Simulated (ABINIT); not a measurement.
## BaO (Fm-3m): G0W0 in ABINIT against the wavefunction cutoff in GW

Aim: move the wavefunction cutoff in GW of a G0W0 run on BaO (Fm-3m) over a wide range.

Method: PBE and many-body steps on it, plane waves, in ABINIT 10.8.3.

The database entry behind the starting cell differs from later determinations by our own check (about 0.7 % short), so it need not match the best structure at ambient conditions.

**1. Starting point**

Symmetry: Fm-3m, No. 225, cubic system. Conventional cell: a = 5.500 Å, b = 5.500 Å, c = 5.500 Å, α = 90.00°, β = 90.00°, γ = 90.00°. Nearest to Ba lie 6 O at 2.75 Å. Nearest to O lie 6 Ba at 2.75 Å. Farther neighbours and most contacts between anions are not listed.

The cell and positions come from the Crystallography Open Database and are kept as given unless a step says otherwise. Spin-orbit coupling is left out unless a step names it.

**2. Screening, 6×6×6 mesh, 75 bands, screening to 163.3 eV**

This step: ABINIT 10.8.3; RPA screening on PBE, plane waves, norm-conserving pseudopotentials.

The RPA dielectric matrix is built and inverted for each q.

The input, run.abi:

```
acell 3*1.0 Angstrom
rprim 
  -0.000000000000 2.750000000000 2.750000000000
  2.750000000000 -0.000000000000 2.750000000000
  2.750000000000 2.750000000000 -0.000000000000
ntypat 2
znucl 56 8
natom 2
typat 1 2
xred 
  0.000000000000 0.000000000000 0.000000000000
  0.500000000000 0.500000000000 0.500000000000
pp_dirpath "pseudos"
pseudos "Ba.upf, O.upf"
ecut 36
ngkpt 6 6 6
nshiftk 1
shiftk 0 0 0
kptopt 1
chksymbreak 0
istwfk *1
occopt 1
irdwfk 1
optdriver 3
nband 75
ecuteps 6
inclvkb 2
awtr 1
symchi 1
ecutwfn 10.8
indata_prefix "in"
outdata_prefix "out"
tmpdata_prefix "tmp"
```

Started as:

```console
> OMP_NUM_THREADS=1 mpirun -n 8 abinit run.abi > log
```

The log of the run:

```text
.Version 10.8.3 of ABINIT. v10.8.2 released Aug 2026.

 Symmetries : space group Fm -3 m (#225); Bravais cF (face-center cubic)
[... echo of the input left out ...]
== DATASET  1 ==================================================================
-   mpi_nproc: 8, omp_nthreads: 1 (-1 if OMP is not activated)

--- !DatasetInfo
iteration_state: {dtset: 1, }
dimensions: {natom: 2, nkpt: 16, mband: 75, nsppol: 1, nspinor: 1, nspden: 1, mpw: 531, }
cutoff_energies: {ecut:  10.8, pawecutdg:  -1.0, }
electrons: {nelect:   1.60000000E+01, charge:   0.00000000E+00, occopt:   1.00000000E+00, tsmear:   1.00000000E-02, }

 SCREENING: Calculation of the susceptibility and dielectric matrices

 Based on a program developped by R.W. Godby, V. Olevano, G. Onida, and L. Reining.
 Incorporated in ABINIT by V. Olevano, G.-M. Rignanese, and M. Torrent.
.Using double precision arithmetic ; gwpc =  8

[... cell and pseudopotentials left out ...]
--------------------------------------------------------------------------------

 ==== K-mesh for the wavefunctions ====
 Number of points in the irreducible wedge :    16
[... list of points left out ...]
 Together with 48 symmetry operations and time-reversal symmetry
 yields   216 points in the full Brillouin Zone.

 ==== Q-mesh for the screening function ====
 Number of points in the irreducible wedge :    16
[... list of points left out ...]
 Together with 48 symmetry operations and time-reversal symmetry
 yields   216 points in the full Brillouin Zone.

 setmesh: FFT mesh size selected  =    20x   20x   20
          total number of points  =         8000

 vcoul_init : cutoff-mode = AUXILIARY_FUNCTION
 q-points for optical limit:   1
     1)      0.000010    0.000020    0.000030

- screening: taking advantage of time-reversal symmetry
- Maximum band index for partially occupied states nbvw = 8
- Remaining bands to be divided among processors   nbcw = 67
- Number of bands treated by each node ~8

 Number of electrons calculated from density =   15.9217; Expected =   16.0000
 average of density, n =  0.056724
 r_s =    1.6145
 omega_plasma =   22.9740 [eV]

 calculating chi0 at frequencies [eV] :
  1    0.000000E+00    0.000000E+00
  2    0.000000E+00    2.297404E+01

--------------------------------------------------------------------------------
  q-point number  1        q = ( 0.000000, 0.000000, 0.000000) [r.l.u.]
--------------------------------------------------------------------------------
[... chi0 elements left out ...]
 For q-point:  0.000010 0.000020 0.000030
  dielectric constant =   4.1194
  dielectric constant without local fields =   4.6037

  Average fulfillment of the sum rule on Im[epsilon] for q-point    1 :     74.11  [%]
[... wings left out ...]
  q-point number  2        q = ( 0.166667, 0.000000, 0.000000) [r.l.u.]
--------------------------------------------------------------------------------
[... chi0 elements left out ...]
  Average fulfillment of the sum rule on Im[epsilon] for q-point    2 :     93.58  [%]

 [... 14 further q-points ...]
```

The job ended after 14 s (8 MPI ranks of Intel Xeon Platinum 8488C (Sapphire Rapids), shared host; peak memory 0.93 GiB).

This step gave:

| Item | Value |
| --- | --- |
| ε∞ with local fields, on this mesh, along the program's q direction | 4.119 |
| the same without local fields | 4.604 |
| plasma frequency | 22.97 eV |
| plane waves in the screening matrix | 181 |

Local fields lower ε∞ by 11 %.

**3. 10.8 Ha**

This step: G0W0 on PBE, plane waves, norm-conserving pseudopotentials.

run.abi, as its differences from that of step 2:

```diff
@@ -23,8 +23,17 @@
 irdwfk 1
-optdriver 3
+optdriver 4
 nband 75
+gwcalctyp 0
+ecutsigx 10.8
+symsigma 1
+nkptgw 2
+kptgw 
+  0.5000000000 0.5000000000 0.0000000000
+  0.0000000000 0.0000000000 0.0000000000
+bdgw 
+  6 10
+  6 12
 ecuteps 6
-inclvkb 2
-awtr 1
-symchi 1
+irdscr 1
+ppmodel 1
 ecutwfn 10.8
```

The log of the run:

```text
.Version 10.8.3 of ABINIT. v10.8.2 released Aug 2026.

 Symmetries : space group Fm -3 m (#225); Bravais cF (face-center cubic)
[... echo of the input left out ...]
== DATASET  1 ==================================================================
-   mpi_nproc: 8, omp_nthreads: 1 (-1 if OMP is not activated)

--- !DatasetInfo
iteration_state: {dtset: 1, }
dimensions: {natom: 2, nkpt: 16, mband: 75, nsppol: 1, nspinor: 1, nspden: 1, mpw: 531, }
cutoff_energies: {ecut:  10.8, pawecutdg:  -1.0, }
electrons: {nelect:   1.60000000E+01, charge:   0.00000000E+00, occopt:   1.00000000E+00, tsmear:   1.00000000E-02, }

 SIGMA: Calculation of the GW corrections

 Based on a program developped by R.W. Godby, V. Olevano, G. Onida, and L. Reining.
 Incorporated in ABINIT by V. Olevano, G.-M. Rignanese, and M. Torrent.
.Using double precision arithmetic ; gwpc =  8

[... cell and pseudopotentials left out ...]
--------------------------------------------------------------------------------

 ==== K-mesh for the wavefunctions ====
 Number of points in the irreducible wedge :    16
[... list of points left out ...]
 Together with 48 symmetry operations and time-reversal symmetry
 yields   216 points in the full Brillouin Zone.

 ==== Q-mesh for screening function ====
 Number of points in the irreducible wedge :    16
[... list of points left out ...]
 Together with 48 symmetry operations and time-reversal symmetry
 yields   216 points in the full Brillouin Zone.

 vcoul_init : cutoff-mode = AUXILIARY_FUNCTION
 q-points for optical limit:   1
     1)      0.000010    0.000020    0.000030
 setmesh: FFT mesh size selected  =    24x   24x   24
          total number of points  =        13824

 Number of electrons calculated from density =   15.9217; Expected =   16.0000
 average of density, n =  0.056724
 r_s =    1.6145
 omega_plasma =   22.9740 [eV]

 === KS Band Gaps ===
  >>>> For spin  1
   Minimum direct gap =   1.9384 [eV], located at k-point      :   0.5000  0.5000  0.0000
   Fundamental gap    =   1.9384 [eV], Top of valence bands at :   0.5000  0.5000  0.0000
                                       Bottom of conduction at :   0.5000  0.5000  0.0000
 SIGMA fundamental parameters:
 PLASMON POLE MODEL  1
 number of plane-waves for SigmaX                  531
 number of plane-waves for SigmaC and W            181
 number of plane-waves for wavefunctions           531
 number of bands                                    75
 number of independent spin polarizations            1
 number of spinorial components                      1
 number of k-points in IBZ                          16
 number of q-points in IBZ                          16
 number of symmetry operations                      48
 number of k-points in BZ                          216
 number of q-points in BZ                          216
 number of frequencies for dSigma/dE                 9
 frequency step for dSigma/dE [eV]                0.25
 number of omega for Sigma on real axis              0
 max omega for Sigma on real axis  [eV]           0.00
 zcut for avoiding poles [eV]                     0.10

 EPSILON^-1 parameters (SCR file):
 dimension of the eps^-1 matrix on file            181
 dimension of the eps^-1 matrix used               181
 number of plane-waves for wavefunctions           531
 number of bands                                    75
 number of q-points in IBZ                          16
 number of frequencies                               2
 number of real frequencies                          1
 number of imag frequencies                          1

 matrix elements of self-energy operator (all in [eV])

 Perturbative Calculation

--- !SelfEnergy_ee
iteration_state: {dtset: 1, }
kpoint     : [   0.500,    0.500,    0.000, ]
spin       : 1
KS_gap     :    1.938
QP_gap     :    2.575
Delta_QP_KS:    0.637
data: !SigmaeeData |
     Band     E0 <VxcDFT>   SigX SigC(E0)      Z dSigC/dE  Sig(E)    E-E0       E
        6   5.561 -18.014 -22.502   4.241   0.775  -0.290 -18.206  -0.192   5.369
        7   5.561 -18.014 -22.502   4.241   0.775  -0.290 -18.206  -0.192   5.369
        8   5.775 -18.038 -22.378   4.083   0.780  -0.282 -18.238  -0.201   5.574
        9   7.713  -8.657  -4.541  -3.601   0.847  -0.181  -8.220   0.436   8.149
       10  11.860 -11.554  -6.639  -3.829   0.836  -0.197 -10.647   0.907  12.767

--- !SelfEnergy_ee
iteration_state: {dtset: 1, }
kpoint     : [   0.000,    0.000,    0.000, ]
spin       : 1
KS_gap     :    4.097
QP_gap     :    4.723
Delta_QP_KS:    0.626
data: !SigmaeeData |
     Band     E0 <VxcDFT>   SigX SigC(E0)      Z dSigC/dE  Sig(E)    E-E0       E
        6   5.336 -17.970 -22.592   4.380   0.771  -0.297 -18.157  -0.186   5.149
[...]
10  10.476  -9.812  -4.988  -3.931   0.841  -0.189  -9.061   0.750  11.226
       11  10.476  -9.812  -4.988  -3.931   0.841  -0.189  -9.061   0.750  11.226
       12  10.476  -9.812  -4.988  -3.931   0.841  -0.189  -9.061   0.750  11.226

== END DATASET(S) ==============================================================
================================================================================

 -outvars: echo values of variables after computation  --------
           etotal      0.0000000000E+00
            nband          75
             nkpt          16
          spgroup         225
 [... the other variables as echoed above ...]

 Calculation completed.
```

The job ended after 5.9 s (8 MPI ranks; peak memory 0.97 GiB; 45 s of CPU time).

This step gave:

```
G0W0 gap on the points computed              : 2.575 eV
starting gap on the mesh                     : 1.938 eV
k of the valence top                         : 0.5, 0.5, 0
k of the conduction bottom                   : 0.5, 0.5, 0
Z at the valence top                         : 0.78
Z at the conduction bottom                   : 0.847
least direct G0W0 gap on the computed points : 2.575 eV
```

**4. Screening, 6×6×6 mesh, 75 bands, screening to 163.3 eV**

This step: RPA screening on PBE, plane waves, norm-conserving pseudopotentials.

run.abi, as its differences from that of step 3:

```diff
@@ -23,18 +23,9 @@
 irdwfk 1
-optdriver 4
+optdriver 3
 nband 75
-gwcalctyp 0
-ecutsigx 10.8
-symsigma 1
-nkptgw 2
-kptgw 
-  0.5000000000 0.5000000000 0.0000000000
-  0.0000000000 0.0000000000 0.0000000000
-bdgw 
-  6 10
-  6 12
 ecuteps 6
-irdscr 1
-ppmodel 1
-ecutwfn 10.8
+inclvkb 2
+awtr 1
+symchi 1
+ecutwfn 18
 indata_prefix "in"
```

The log of the run:

```text
.Version 10.8.3 of ABINIT. v10.8.2 released Aug 2026.

 Symmetries : space group Fm -3 m (#225); Bravais cF (face-center cubic)
[... echo of the input left out ...]
== DATASET  1 ==================================================================
-   mpi_nproc: 8, omp_nthreads: 1 (-1 if OMP is not activated)

--- !DatasetInfo
iteration_state: {dtset: 1, }
dimensions: {natom: 2, nkpt: 16, mband: 75, nsppol: 1, nspinor: 1, nspden: 1, mpw: 1034, }
cutoff_energies: {ecut:  18.0, pawecutdg:  -1.0, }
electrons: {nelect:   1.60000000E+01, charge:   0.00000000E+00, occopt:   1.00000000E+00, tsmear:   1.00000000E-02, }

 SCREENING: Calculation of the susceptibility and dielectric matrices

 Based on a program developped by R.W. Godby, V. Olevano, G. Onida, and L. Reining.
 Incorporated in ABINIT by V. Olevano, G.-M. Rignanese, and M. Torrent.
.Using double precision arithmetic ; gwpc =  8

[... cell and pseudopotentials left out ...]
--------------------------------------------------------------------------------

 ==== K-mesh for the wavefunctions ====
 Number of points in the irreducible wedge :    16
[... list of points left out ...]
 Together with 48 symmetry operations and time-reversal symmetry
 yields   216 points in the full Brillouin Zone.

 ==== Q-mesh for the screening function ====
 Number of points in the irreducible wedge :    16
[... list of points left out ...]
 Together with 48 symmetry operations and time-reversal symmetry
 yields   216 points in the full Brillouin Zone.

 setmesh: FFT mesh size selected  =    24x   24x   24
          total number of points  =        13824

 vcoul_init : cutoff-mode = AUXILIARY_FUNCTION
 q-points for optical limit:   1
     1)      0.000010    0.000020    0.000030

- screening: taking advantage of time-reversal symmetry
- Maximum band index for partially occupied states nbvw = 8
- Remaining bands to be divided among processors   nbcw = 67
- Number of bands treated by each node ~8

 Number of electrons calculated from density =   15.9908; Expected =   16.0000
 average of density, n =  0.056970
 r_s =    1.6122
 omega_plasma =   23.0239 [eV]

 calculating chi0 at frequencies [eV] :
  1    0.000000E+00    0.000000E+00
  2    0.000000E+00    2.302387E+01

--------------------------------------------------------------------------------
  q-point number  1        q = ( 0.000000, 0.000000, 0.000000) [r.l.u.]
--------------------------------------------------------------------------------
[... chi0 elements left out ...]
 For q-point:  0.000010 0.000020 0.000030
  dielectric constant =   4.0390
  dielectric constant without local fields =   4.5158

  Average fulfillment of the sum rule on Im[epsilon] for q-point    1 :     74.38  [%]
[... wings left out ...]
  q-point number  2        q = ( 0.166667, 0.000000, 0.000000) [r.l.u.]
--------------------------------------------------------------------------------
[... chi0 elements left out ...]
  Average fulfillment of the sum rule on Im[epsilon] for q-point    2 :     92.39  [%]

 [... 14 further q-points ...]
```

Elapsed: 31 s, on 8 MPI ranks; peak memory 1.2 GiB.

Numbers from this step:

```yaml
eps_infinity_with_local_fields_on_this_mesh_along_the_program_s_q_direction: 4.039
the_same_without_local_fields: 4.516
plasma_frequency: 23.02 eV
plane_waves_in_the_screening_matrix: 181
```

**5. 18 Ha**

The self-energy is evaluated for the states that the input lists, and the levels follow from it, in one-shot runs by the linearised quasiparticle equation.

This step: G0W0 on PBE, plane waves, norm-conserving pseudopotentials.

run.abi, as its differences from that of step 4:

```diff
@@ -23,8 +23,17 @@
 irdwfk 1
-optdriver 3
+optdriver 4
 nband 75
+gwcalctyp 0
+ecutsigx 18
+symsigma 1
+nkptgw 2
+kptgw 
+  0.5000000000 0.5000000000 0.0000000000
+  0.0000000000 0.0000000000 0.0000000000
+bdgw 
+  6 10
+  6 12
 ecuteps 6
-inclvkb 2
-awtr 1
-symchi 1
+irdscr 1
+ppmodel 1
 ecutwfn 18
```

The log of the run:

```text
.Version 10.8.3 of ABINIT. v10.8.2 released Aug 2026.

 Symmetries : space group Fm -3 m (#225); Bravais cF (face-center cubic)
[... echo of the input left out ...]
== DATASET  1 ==================================================================
-   mpi_nproc: 8, omp_nthreads: 1 (-1 if OMP is not activated)

--- !DatasetInfo
iteration_state: {dtset: 1, }
dimensions: {natom: 2, nkpt: 16, mband: 75, nsppol: 1, nspinor: 1, nspden: 1, mpw: 1034, }
cutoff_energies: {ecut:  18.0, pawecutdg:  -1.0, }
electrons: {nelect:   1.60000000E+01, charge:   0.00000000E+00, occopt:   1.00000000E+00, tsmear:   1.00000000E-02, }

 SIGMA: Calculation of the GW corrections

 Based on a program developped by R.W. Godby, V. Olevano, G. Onida, and L. Reining.
 Incorporated in ABINIT by V. Olevano, G.-M. Rignanese, and M. Torrent.
.Using double precision arithmetic ; gwpc =  8

[... cell and pseudopotentials left out ...]
--------------------------------------------------------------------------------

 ==== K-mesh for the wavefunctions ====
 Number of points in the irreducible wedge :    16
[... list of points left out ...]
 Together with 48 symmetry operations and time-reversal symmetry
 yields   216 points in the full Brillouin Zone.

 ==== Q-mesh for screening function ====
 Number of points in the irreducible wedge :    16
[... list of points left out ...]
 Together with 48 symmetry operations and time-reversal symmetry
 yields   216 points in the full Brillouin Zone.

 vcoul_init : cutoff-mode = AUXILIARY_FUNCTION
 q-points for optical limit:   1
     1)      0.000010    0.000020    0.000030
 setmesh: FFT mesh size selected  =    27x   27x   27
          total number of points  =        19683

 Number of electrons calculated from density =   15.9908; Expected =   16.0000
[...]
number of omega for Sigma on real axis              0
 max omega for Sigma on real axis  [eV]           0.00
 zcut for avoiding poles [eV]                     0.10

 EPSILON^-1 parameters (SCR file):
 dimension of the eps^-1 matrix on file            181
 dimension of the eps^-1 matrix used               181
 number of plane-waves for wavefunctions           965
 number of bands                                    75
 number of q-points in IBZ                          16
 number of frequencies                               2
 number of real frequencies                          1
 number of imag frequencies                          1

 matrix elements of self-energy operator (all in [eV])

 Perturbative Calculation

--- !SelfEnergy_ee
iteration_state: {dtset: 1, }
kpoint     : [   0.500,    0.500,    0.000, ]
spin       : 1
KS_gap     :    1.938
QP_gap     :    2.749
Delta_QP_KS:    0.811
data: !SigmaeeData |
     Band     E0 <VxcDFT>   SigX SigC(E0)      Z dSigC/dE  Sig(E)    E-E0       E
        6   5.561 -18.581 -23.422   4.382   0.768  -0.302 -18.933  -0.353   5.209
        7   5.561 -18.581 -23.422   4.382   0.768  -0.302 -18.933  -0.353   5.209
        8   5.775 -18.593 -23.275   4.218   0.773  -0.294 -18.951  -0.359   5.416
[...]
--- !SelfEnergy_ee
iteration_state: {dtset: 1, }
kpoint     : [   0.000,    0.000,    0.000, ]
spin       : 1
KS_gap     :    4.097
QP_gap     :    4.912
Delta_QP_KS:    0.815
data: !SigmaeeData |
     Band     E0 <VxcDFT>   SigX SigC(E0)      Z dSigC/dE  Sig(E)    E-E0       E
[...]
11  10.476  -9.826  -4.987  -3.929   0.842  -0.188  -9.060   0.766  11.242
       12  10.476  -9.826  -4.987  -3.929   0.842  -0.188  -9.060   0.766  11.242

== END DATASET(S) ==============================================================
================================================================================

 -outvars: echo values of variables after computation  --------
           etotal      0.0000000000E+00
            nband          75
             nkpt          16
          spgroup         225
 [... the other variables as echoed above ...]

 Calculation completed.
```

It took 6.3 s on 8 MPI ranks; peak memory 1.3 GiB.

This step gave:

| Quantity | Value |
| --- | --- |
| G0W0 gap on the points computed | 2.749 eV |
| starting gap on the mesh | 1.938 eV |
| k of the valence top | 0.5, 0.5, 0 |
| k of the conduction bottom | 0.5, 0.5, 0 |
| Z at the valence top | 0.773 |
| Z at the conduction bottom | 0.847 |
| least direct G0W0 gap on the computed points | 2.749 eV |

The gap on the mesh goes from 1.94 eV to 2.75 eV, a correction of +0.81 eV.

(Continued in part 2 of 2.)

[Paths, hosts, dates, memory and timing lines, banners, echoed tables and standing remarks are left out of the program output.]

[Logs are printed without paths, hosts, clocks, repeated set-up lines and the standing remarks that a program may print on its own settings, such as how far it seeks lower states.]

[Runs of the session that timed out or met a known fault of the program may be left out.]

[Hosts, paths, dates, database ids (printed as entryN), source tags and the programs' standing remarks are cut or masked in the printed files.]

[G0W0 gaps are taken among the corrected bands and points alone; a level outside them can change the order at an edge.]

[Where the unnamed code stands beside ABINIT at settings called matched, ABINIT's density can come from a denser mesh and the files from another edition; pairs whose starting gaps differed by over 0.03 eV were left out, so agreement reads better than it is.]
